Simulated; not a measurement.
H, space group Cmcm: electronic bands.

Computed with an electronic-structure code: DFT PBEsol, scalar-relativistic, plane waves, PAW. Settings: cutoff 420 eV, 8×8×4 k-mesh, Gaussian occupations, smearing width 0.01 eV, band mesh 14×14×6, V/V0 0.9. Semilocal functionals usually give gaps that are too small, and light masses that are too light along with them.

Electronic bands along the path, in eV, zero at the Fermi level of the run; v1 is the highest filled band, c1 the lowest empty one:

| point | v2 | v1 | c1 | c2 |
| --- | --- | --- | --- | --- |
| Γ | -5.97 | -5.42 | 4.26 | 7.48 |
| halfway | -5.36 | -4.90 | 5.16 | 6.55 |
| Y | -4.61 | -4.26 | 4.47 | 6.13 |
| halfway | -4.62 | -4.27 | 4.70 | 6.36 |
| C0 | -4.67 | -4.33 | 5.34 | 7.00 |
| jump to Σ0 | -4.67 | -4.33 | 5.34 | 7.00 |
| halfway | -5.38 | -4.92 | 5.63 | 6.60 |
| Γ | -5.97 | -5.42 | 4.26 | 7.48 |
| halfway | -5.90 | -5.51 | 4.64 | 6.85 |
| Z | -5.71 | -5.71 | 5.64 | 5.64 |
| halfway | -5.16 | -5.16 | 6.39 | 6.39 |
| A0 | -4.51 | -4.51 | 6.01 | 6.01 |
| jump to E0 | -4.51 | -4.51 | 6.01 | 6.01 |
| halfway | -4.45 | -4.45 | 5.35 | 5.35 |
| T | -4.45 | -4.45 | 5.13 | 5.13 |
| halfway | -4.57 | -4.32 | 4.65 | 5.77 |
| Y | -4.61 | -4.26 | 4.47 | 6.13 |
| jump to Γ | -5.97 | -5.42 | 4.26 | 7.48 |
| halfway | -5.52 | -5.04 | 5.17 | 6.54 |
| S | -4.98 | -4.60 | 4.83 | 6.82 |
| halfway | -4.93 | -4.66 | 5.01 | 6.32 |
| R | -4.80 | -4.80 | 5.55 | 5.55 |
| halfway | -5.29 | -5.29 | 6.06 | 6.06 |
| Z | -5.71 | -5.71 | 5.64 | 5.64 |
| halfway | -5.14 | -5.14 | 5.92 | 5.92 |
| T | -4.45 | -4.45 | 5.13 | 5.13 |

The electronic bands as a text plot (rows in eV; labels by their first letter):

```
    7.2 |++             ++++               ++   +
    6.6 |  ++++   ++++++         +++         + + +
    6.1 |      +++ + +      +  ++   +    ++   +   +  +++    ++
    5.5 |             +      ++      ++ +     +    ++   ++++  ++
    5.0 |  ++++  ++    +    +          ++    + ++++             +
    4.4 |++    ++       ++++             ++++
    3.8 |
    3.3 |
    2.7 |
    2.2 |
    1.6 |
    1.0 |
    0.5 |
   -0.1 |
   -0.6 |
   -1.2 |
   -1.8 |
   -2.3 |
   -2.9 |
   -3.4 |
   -4.0 |       **                        *
   -4.6 |    *********            *********    ******          **
   -5.1 |******     ******      **         ********  **     ***
   -5.7 |***           *********           ***         *****
         Γ     Y C|Σ      Γ  Z     A|E T Y|Γ    S  R      Z     T
```

**Question.** Read off the main features.

The 4 valence electrons fill 2 bands exactly, which allows a gap. The path shows an indirect gap of 8.53 eV (valence top at Y, conduction bottom at Γ). The least direct gap is 8.74 eV.

Wall times in the study that this comes from, which may hold more runs than are used here (PBEsol, H, 4 atoms, cutoff 420 eV), all on 4 threads of Arm Neoverse V2, shared host:

| run | k-mesh | dense mesh | runs | wall time |
| --- | --- | --- | --- | --- |
| SCF | 6×6×4 | – | 1 | 0.29 s |
| cell relaxation | 8×8×4 | – | 9 | 3 to 7 s each |
| SCF, dense-mesh levels and bands, from a saved state | 8×8×4 | 14×14×6 | 6 | 1.6 to 1.9 s each |
| SCF and states at listed k-points, from a saved state | 8×8×4 | – | 6 | 1.3 to 1.7 s each |

[Launcher and loader lines and one remark on files are left out of these logs.]

[Logs are printed without paths, hosts, clocks, repeated set-up lines and the standing remarks that a program may print on its own settings, such as how far it seeks lower states.]

[Hosts, paths, dates, database ids (printed as entryN), source tags and the programs' standing remarks are cut or masked in the printed files.]
